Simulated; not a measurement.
## Computing U for V in VS2 monolayer

Aim: see how the computed U of V in VS2 monolayer follows the conditions that the steps change.

Program: an electronic-structure code. Level of theory: functionals named at each step; plane waves, U on orthogonalised atomic orbitals unless named otherwise, collinear spin, no spin–orbit coupling. Results are calculated unless marked as measured.

This is a report of a sequence of runs, with most program output left out.

In doubt: warnings of the run leave room for a lower electronic state (step 8), so energies may not be the lowest and differences between runs may mislead.

### Step 1. The structure

The cell holds 3 atoms: 1 V and 2 S. Cell: a = 3.270 Å, b = 3.270 Å, c = 17.840 Å, α = 90.0°, β = 90.0°, γ = 120.0°. It derives from VS2. one layer cut from the bulk crystal, unrelaxed, 15 A of vacuum. Vacuum lies along c.

The cell comes from a database of computed structures, and need not be the one that the compound takes in experiment.

### Step 2. The reference order

The response depends on the magnetic state, so a state is chosen first, with a typed U.

2 starts were run under PBEsol with U = 3.14 eV on V d, ortho-atomic projectors; the lowest per atom is taken, and its run is shown. Energies are taken at zero occupation width; by the printed free energies another start would be lowest, so the choice is not firm.

Contents of input.yaml:

```yaml
crystal:
  lattice:
    - [3.269665028, 2.89e-07, 0.0]
    - [-1.634832764, 2.831612832, 0.0]
    - [0.0, 0.0, 17.840478]
  atoms:
    - { symbol: V, position: [0.0, 0.0, 0.5], spin: 2.0 }
    - { symbol: S, position: [0.333333333, 0.666666667, 0.420392] }
    - { symbol: S, position: [0.666666667, 0.333333333, 0.579608] }
magnetization:
  spin_polarized: true
kpoints:
  mp_grid: { grid: [9, 9, 1] }
hamiltonian:
  xc: pbesol
  hubbard:
    sites: [{ species: V, l: d, u_eff: 3.14 }]
    projectors: ortho-atomic
scf:
  occupations: { method: fermi_dirac, width: 0.05 }
output:
  eigenvalues: true
```

The run is started by

```bash
> dft run input.yaml --threads 4 --pin off --max-ram 8192MiB --backend cpu --events-out ev --progress --plain --runs-dir out
```

The job ended after 15 s (4 threads of Arm Neoverse V1, shared host; peak memory 0.64 GiB; 56 s of CPU time).

```csv
start,atoms,final state,energy (meV an atom)
parallel +,3,ferromagnetic,0.0
"compensated q=(0,1/2,0) +−",6,antiferromagnetic,1.0
```

Spin moment in the sphere by atom:

```csv
atom,spin moment in the sphere (μB)
V1,1.18
S2,-0.15
S3,-0.15
```

Spin density of the compensated q=(0,1/2,0) +− start:

Spin density in the cb plane at fractional x = 0.000, with atoms of V within 0.2 Å of it.

Ten even steps from '0' (-1.5 e/Å³) to '9' (1.5 e/Å³), each cell a mean:
```
44444444444444444444578654444444444444444444
44444444444444444444556554444444444444444444
44444444444444444444555544444444444444444444
44444444444444444444444444444444444444444444
44444444444444444444444444444444444444444444
44444444444444444444444444444444444444444444
44444444444444444444432444444444444444444444
44444444444444444444410344444444444444444444
44444444444444444444421344444444444444444444
44444444444444444444433444444444444444444444
44444444444444444444444444444444444444444444
44444444444444444444444444444444444444444444
44444444444444444444455544444444444444444444
44444444444444444444555554444444444444444444
44444444444444444445567554444444444444444444
44444444444444444445589654444444444444444444
```
Columns run along c (17.8 Å), rows up along b (6.5 Å). Atoms in or near the plane, at fractional coordinates: V at (0.50, 0.00), V at (0.50, 0.50).

### Step 3. PBE, q-mesh 2×2×1, from U = 1.5 eV

The response is now measured on a state that already has a U. Where the value that comes out equals the one put in, U is self-consistent.

Contents of input.yaml:

```yaml
crystal:
  lattice:
    - [3.269665028, 2.89e-07, 0.0]
    - [-1.634832764, 2.831612832, 0.0]
    - [0.0, 0.0, 17.840478]
  atoms:
    - { symbol: V, position: [0.0, 0.0, 0.5], spin: 1.3 }
    - { symbol: S, position: [0.333333333, 0.666666667, 0.420392] }
    - { symbol: S, position: [0.666666667, 0.333333333, 0.579608] }
magnetization:
  spin_polarized: true
kpoints:
  mp_grid: { grid: [6, 6, 1] }
hamiltonian:
  xc: pbe
  hubbard:
    sites: [{ species: V, l: d, u_eff: linear-response, starting_u: 1.5 }]
    projectors: ortho-atomic
    lr: { qmesh: [2, 2, 1] }
scf:
  occupations: { method: fermi_dirac, width: 0.05 }
output:
  eigenvalues: true
```

Run time: 32 s. Hardware: 4 threads; peak memory 0.61 GiB.

Bare and screened response, and U:

```csv
site,electrons,χ₀ (1/eV),χ (1/eV),U (eV)
V1,3.744,-1.363,-0.1641,5.34
```

For V1 the on-site elements alone give 1/χ₀ − 1/χ = 5.36 eV, the inverses of the full matrices 5.30 eV, and the program reports 5.34 eV, after an interpolation towards a dense mesh that it makes on unshifted meshes and on single cells of several shells. The state, moments and gap printed next belong to the closing SCF at this U.

Numbers from this step:

- magnetization: 1.439 μB
- final state: ferromagnetic
- largest moment: 1.65 μB

U on V is 5.34 eV.

### Step 4. PBE, q-mesh 2×2×1, 0.25 holes a magnetic atom

Added charge changes the screening, and the filling of the shell where it goes there.

input.yaml, the sections that differ from step 3:

```yaml
total_charge: 0.25
hamiltonian:
  xc: pbe
  hubbard:
    sites: [{ species: V, l: d, u_eff: linear-response }]
    projectors: ortho-atomic
    lr: { qmesh: [2, 2, 1] }
scf:
  occupations: { method: fermi_dirac, width: 0.1 }
# crystal, magnetization, kpoints, output: as in step 3
```

Run time: 41 s. Hardware: 4 threads; peak memory 0.61 GiB; 2.6 min of CPU time.

Site by site:

```csv
site,electrons,χ₀ (1/eV),χ (1/eV),U (eV)
V1,3.789,-1.482,-0.1683,5.24
```

For V1 the on-site elements alone give 1/χ₀ − 1/χ = 5.27 eV, the inverses of the full matrices 5.19 eV, and the program reports 5.24 eV, after an interpolation towards a dense mesh that it makes on unshifted meshes and on single cells of several shells. The state, moments and gap printed next belong to the closing SCF at this U.

Read from the output:

```yaml
magnetization: 1.053 μB
final_state: ferromagnetic
largest_moment: 1.338 μB
```

U on V is 5.24 eV. No earlier run differs from this one in a single respect, so no shift is read off.

The run lost its typed moments on the way, so U belongs to another state than the closing one.

The run warns that the state on which the response was measured is in doubt.

### Step 5. PBE, q-mesh 2×2×1, 0.25 electrons a magnetic atom

input.yaml, as its differences from that of step 4:

```diff
@@ -11,3 +11,3 @@
   spin_polarized: true
-total_charge: 0.25
+total_charge: -0.25
 kpoints:
```

It took 38 s on 4 threads; peak memory 0.62 GiB; 2.4 min of CPU time.

Bare and screened response, and U:

```csv
site,electrons,χ₀ (1/eV),χ (1/eV),U (eV)
V1,3.838,-1.729,-0.1744,5.13
```

For V1 the on-site elements alone give 1/χ₀ − 1/χ = 5.16 eV, the inverses of the full matrices 5.08 eV, and the program reports 5.13 eV, after an interpolation towards a dense mesh that it makes on unshifted meshes and on single cells of several shells. The state, moments and gap printed next belong to the closing SCF at this U.

Read from the output:

- magnetization: 1.577 μB
- final state: ferromagnetic
- largest moment: 1.691 μB

U on V is 5.13 eV here against 5.24 eV (-2 %) in the run that differs in the filling alone (PBE, q-mesh 2×2×1, 0.25 holes a magnetic atom), at 0.93 times its CPU time. The responses were measured on unlike states (chosen order against moments lost), so the shift is not from that alone.

The run warns that the state on which the response was measured is in doubt.

### Step 6. PBE, q-mesh 2×2×1

A mesh of wavevectors stands for a supercell in which the shifted site is farther from its images.

input.yaml, as its differences from that of step 5:

```diff
@@ -11,3 +11,2 @@
   spin_polarized: true
-total_charge: -0.25
 kpoints:
@@ -21,3 +20,3 @@
 scf:
-  occupations: { method: fermi_dirac, width: 0.1 }
+  occupations: { method: fermi_dirac, width: 0.05 }
 output:
```

Run time: 27 s. Hardware: 4 threads; peak memory 0.54 GiB; 1.7 min of CPU time.

Bare and screened response, and U:

```csv
site,electrons,χ₀ (1/eV),χ (1/eV),U (eV)
V1,3.812,-1.716,-0.1743,5.11
```

For V1 the on-site elements alone give 1/χ₀ − 1/χ = 5.15 eV, the inverses of the full matrices 5.04 eV, and the program reports 5.11 eV, after an interpolation towards a dense mesh that it makes on unshifted meshes and on single cells of several shells. The state, moments and gap printed next belong to the closing SCF at this U.

Numbers from this step:

| Item | Value |
| --- | --- |
| magnetization | 1.306 μB |
| final state | ferromagnetic |
| largest moment | 1.548 μB |

U on V is 5.11 eV here against 5.34 eV (-4 %) in the run that differs in the starting U alone (PBE, q-mesh 2×2×1, from U = 1.5 eV), at 0.86 times its CPU time.

### Step 7. PBE, q-mesh 2×2×1, from U = 6 eV

input.yaml, as its differences from that of step 6:

```diff
@@ -16,3 +16,3 @@
   hubbard:
-    sites: [{ species: V, l: d, u_eff: linear-response }]
+    sites: [{ species: V, l: d, u_eff: linear-response, starting_u: 6.0 }]
     projectors: ortho-atomic
```

Run time: 70 s. Hardware: 4 threads; peak memory 0.61 GiB; 4.4 min of CPU time.

The response of each shell:

```csv
site,electrons,χ₀ (1/eV),χ (1/eV),U (eV)
V1,3.612,-0.4692,-0.1435,4.83
```

For V1 the on-site elements alone give 1/χ₀ − 1/χ = 4.84 eV, the inverses of the full matrices 4.83 eV, and the program reports 4.83 eV. The state, moments and gap printed next belong to the closing SCF at this U.

The run measured the response more than once, since its state or its amplitude changed on the way; the table holds the last measurement, the one that the final SCF used.

This step gave:

```yaml
magnetization: 1.252 μB
final_state: ferromagnetic
largest_moment: 1.504 μB
```

U on V is 4.83 eV here against 5.11 eV (-5 %) in the run that differs in the starting U alone (PBE, q-mesh 2×2×1), at 2.6 times its CPU time.

The run warns that the state on which the response was measured is in doubt.

### Step 8. PBE, q-mesh 2×2×1, strain in the plane to area × 1.04

A change of volume alters both the overlap and the screening, so U need not stay put.

The cell differs from that of the last finished run.

input.yaml, the sections that differ from step 7:

```yaml
crystal:
  lattice:
    - [3.3344171561, 2.947e-07, 0.0]
    - [-1.667208833, 2.8876898171, 0.0]
    - [0.0, 0.0, 17.840478]
  atoms:
    - { symbol: V, position: [0.0, 0.0, 0.5], spin: 1.3 }
    - { symbol: S, position: [0.333333333, 0.666666667, 0.420392] }
    - { symbol: S, position: [0.666666667, 0.333333333, 0.579608] }
hamiltonian:
  xc: pbe
  hubbard:
    sites: [{ species: V, l: d, u_eff: linear-response }]
    projectors: ortho-atomic
    lr: { qmesh: [2, 2, 1] }
# magnetization, kpoints, scf, output: as in step 7
```

Elapsed: 18 s, on 4 threads; peak memory 0.54 GiB; 66 s of CPU time.

Bare and screened response, and U:

```csv
site,electrons,χ₀ (1/eV),χ (1/eV),U (eV)
V1,3.747,-1.678,-0.1764,5.05
```

For V1 the on-site elements alone give 1/χ₀ − 1/χ = 5.07 eV, the inverses of the full matrices 5.02 eV, and the program reports 5.05 eV, after an interpolation towards a dense mesh that it makes on unshifted meshes and on single cells of several shells. The state, moments and gap printed next belong to the closing SCF at this U.

This step gave:

* magnetization: 1.427 μB
* final state: ferromagnetic
* largest moment: 1.681 μB

U on V is 5.05 eV here against 5.11 eV (-1 %) in the run that differs in the volume alone (PBE, q-mesh 2×2×1), at 0.64 times its CPU time.

### Step 9. PBE, q-mesh 2×2×1, from U = 4.5 eV

input.yaml, the sections that differ from step 8:

```yaml
crystal:
  lattice:
    - [3.269665028, 2.89e-07, 0.0]
    - [-1.634832764, 2.831612832, 0.0]
    - [0.0, 0.0, 17.840478]
  atoms:
    - { symbol: V, position: [0.0, 0.0, 0.5], spin: 1.3 }
    - { symbol: S, position: [0.333333333, 0.666666667, 0.420392] }
    - { symbol: S, position: [0.666666667, 0.333333333, 0.579608] }
hamiltonian:
  xc: pbe
  hubbard:
    sites: [{ species: V, l: d, u_eff: linear-response, starting_u: 4.5 }]
    projectors: ortho-atomic
    lr: { qmesh: [2, 2, 1] }
# magnetization, kpoints, scf, output: as in step 8
```

Run time: 59 s. Hardware: 4 threads; peak memory 0.61 GiB; 3.7 min of CPU time.

Site by site:

```csv
site,electrons,χ₀ (1/eV),χ (1/eV),U (eV)
V1,3.621,-0.6770,-0.1556,4.94
```

For V1 the on-site elements alone give 1/χ₀ − 1/χ = 4.95 eV, the inverses of the full matrices 4.93 eV, and the program reports 4.94 eV, after an interpolation towards a dense mesh that it makes on unshifted meshes and on single cells of several shells. The state, moments and gap printed next belong to the closing SCF at this U.

The run measured the response more than once, since its state or its amplitude changed on the way; the table holds the last measurement, the one that the final SCF used.

This step gave:

```
magnetization  : 1.269 μB
final state    : ferromagnetic
largest moment : 1.519 μB
```

U on V is 4.94 eV here against 4.83 eV (+2 %) in the run that differs in the starting U alone (PBE, q-mesh 2×2×1, from U = 6 eV), at 0.84 times its CPU time.

The run warns that the state on which the response was measured is in doubt.

### Step 10. PBE, q-mesh 2×2×1, from U = 3 eV

input.yaml, as its differences from that of step 9:

```diff
@@ -16,3 +16,3 @@
   hubbard:
-    sites: [{ species: V, l: d, u_eff: linear-response, starting_u: 4.5 }]
+    sites: [{ species: V, l: d, u_eff: linear-response, starting_u: 3.0 }]
     projectors: ortho-atomic
```

It took 54 s on 4 threads; peak memory 0.61 GiB.

Site by site:

```
site  electrons  χ₀ (1/eV)  χ (1/eV)  U (eV)
  V1      3.671    -0.7998   -0.1610    4.94
```

For V1 the on-site elements alone give 1/χ₀ − 1/χ = 4.96 eV, the inverses of the full matrices 4.92 eV, and the program reports 4.94 eV, after an interpolation towards a dense mesh that it makes on unshifted meshes and on single cells of several shells. The state, moments and gap printed next belong to the closing SCF at this U.

The run measured the response more than once, since its state or its amplitude changed on the way; the table holds the last measurement, the one that the final SCF used.

Read from the output:

```
magnetization  : 1.269 μB
final state    : ferromagnetic
largest moment : 1.519 μB
```

U on V is 4.94 eV here against 4.94 eV (+0.1 %) in the run that differs in the starting U alone (PBE, q-mesh 2×2×1, from U = 4.5 eV), at 0.91 times its CPU time.

The run warns that the state on which the response was measured is in doubt.

### Step 11. PBE, q-mesh 2×2×1, strain in the plane to area × 0.96

The cell differs from that of the last finished run.

input.yaml, the sections that differ from step 10:

```yaml
crystal:
  lattice:
    - [3.2036043794, 2.832e-07, 0.0]
    - [-1.6018024346, 2.774402635, 0.0]
    - [0.0, 0.0, 17.840478]
  atoms:
    - { symbol: V, position: [0.0, 0.0, 0.5], spin: 1.3 }
    - { symbol: S, position: [0.333333333, 0.666666667, 0.420392] }
    - { symbol: S, position: [0.666666667, 0.333333333, 0.579608] }
hamiltonian:
  xc: pbe
  hubbard:
    sites: [{ species: V, l: d, u_eff: linear-response }]
    projectors: ortho-atomic
    lr: { qmesh: [2, 2, 1] }
# magnetization, kpoints, scf, output: as in step 10
```

The job ended after 26 s (4 threads; peak memory 0.55 GiB).

Bare and screened response, and U:

| site | electrons | χ₀ (1/eV) | χ (1/eV) | U (eV) |
| --- | --- | --- | --- | --- |
| V1 | 3.865 | -1.555 | -0.1722 | 5.12 |

For V1 the on-site elements alone give 1/χ₀ − 1/χ = 5.16 eV, the inverses of the full matrices 5.04 eV, and the program reports 5.12 eV, after an interpolation towards a dense mesh that it makes on unshifted meshes and on single cells of several shells. The state, moments and gap printed next belong to the closing SCF at this U.

Read from the output:

```yaml
magnetization: 1.289 μB
final_state: ferromagnetic
largest_moment: 1.486 μB
```

U on V is 5.12 eV here against 5.05 eV (+1 %) in the run that differs in the volume alone (PBE, q-mesh 2×2×1, strain in the plane to area × 1.04), at 1.5 times its CPU time.

### Step 12. LDA, q-mesh 2×2×1

U mends what the functional lacks, so it depends on the functional.

input.yaml, as its differences from that of step 11:

```diff
@@ -2,4 +2,4 @@
   lattice:
-    - [3.2036043794, 2.832e-07, 0.0]
-    - [-1.6018024346, 2.774402635, 0.0]
+    - [3.269665028, 2.89e-07, 0.0]
+    - [-1.634832764, 2.831612832, 0.0]
     - [0.0, 0.0, 17.840478]
@@ -14,3 +14,3 @@
 hamiltonian:
-  xc: pbe
+  xc: lda
   hubbard:
```

The job ended after 26 s (4 threads; peak memory 0.62 GiB; 98 s of CPU time).

Bare and screened response, and U:

```csv
site,electrons,χ₀ (1/eV),χ (1/eV),U (eV)
V1,3.858,-1.560,-0.1707,5.18
```

For V1 the on-site elements alone give 1/χ₀ − 1/χ = 5.22 eV, the inverses of the full matrices 5.13 eV, and the program reports 5.18 eV, after an interpolation towards a dense mesh that it makes on unshifted meshes and on single cells of several shells. The state, moments and gap printed next belong to the closing SCF at this U.

Read from the output:

* magnetization: 1.111 μB
* final state: ferromagnetic
* largest moment: 1.292 μB

U on V is 5.18 eV here against 5.11 eV (+1 %) in the run that differs in the functional alone (PBE, q-mesh 2×2×1), at 0.95 times its CPU time.

### Step 13. PBEsol, q-mesh 2×2×1

input.yaml, as its differences from that of step 12:

```diff
@@ -14,3 +14,3 @@
 hamiltonian:
-  xc: lda
+  xc: pbesol
   hubbard:
```

The job ended after 28 s (4 threads; peak memory 0.63 GiB; 1.7 min of CPU time).

Site by site:

```csv
site,electrons,χ₀ (1/eV),χ (1/eV),U (eV)
V1,3.827,-1.703,-0.1737,5.13
```

For V1 the on-site elements alone give 1/χ₀ − 1/χ = 5.17 eV, the inverses of the full matrices 5.05 eV, and the program reports 5.13 eV, after an interpolation towards a dense mesh that it makes on unshifted meshes and on single cells of several shells. The state, moments and gap printed next belong to the closing SCF at this U.

This step gave:

| Quantity | Value |
| --- | --- |
| magnetization | 1.111 μB |
| final state | ferromagnetic |
| largest moment | 1.301 μB |

U on V is 5.13 eV here against 5.18 eV (-1 %) in the run that differs in the functional alone (LDA, q-mesh 2×2×1), at 1.1 times its CPU time.

### Step 14. PBE, q-mesh 2×2×1, strain in the plane to area × 1.08

The cell differs from that of the last finished run.

input.yaml, as its differences from that of step 13:

```diff
@@ -2,4 +2,4 @@
   lattice:
-    - [3.269665028, 2.89e-07, 0.0]
-    - [-1.634832764, 2.831612832, 0.0]
+    - [3.3979355713, 3.003e-07, 0.0]
+    - [-1.6989680455, 2.9426983754, 0.0]
     - [0.0, 0.0, 17.840478]
@@ -14,3 +14,3 @@
 hamiltonian:
-  xc: pbesol
+  xc: pbe
   hubbard:
```

Elapsed: 27 s, on 4 threads; peak memory 0.58 GiB; 1.7 min of CPU time.

The response of each shell:

```
site  electrons  χ₀ (1/eV)  χ (1/eV)  U (eV)
  V1      3.692     -1.683   -0.1684    5.32
```

For V1 the on-site elements alone give 1/χ₀ − 1/χ = 5.34 eV, the inverses of the full matrices 5.28 eV, and the program reports 5.32 eV, after an interpolation towards a dense mesh that it makes on unshifted meshes and on single cells of several shells. The state, moments and gap printed next belong to the closing SCF at this U.

This step gave:

- magnetization: 1.433 μB
- final state: ferromagnetic
- largest moment: 1.781 μB

U on V is 5.32 eV here against 5.12 eV (+4 %) in the run that differs in the volume alone (PBE, q-mesh 2×2×1, strain in the plane to area × 0.96), at 1.0 times its CPU time.

The run warns that the state on which the response was measured is in doubt.

(Part 1 of 2 ends here.)

[Logs and program files are shortened in this print: banners, set-up blocks, solver, clock and traceback lines can be left out without a mark of their own.]

[Logs are printed without paths, hosts, clocks, repeated set-up lines and the standing remarks that a program may print on its own settings, such as how far it seeks lower states.]

[Hosts, paths, dates, database ids (printed as entryN), source tags and the programs' standing remarks are cut or masked in the printed files.]

[Where a cell is said to come from a database of computed structures, the database is the Materials Project.]
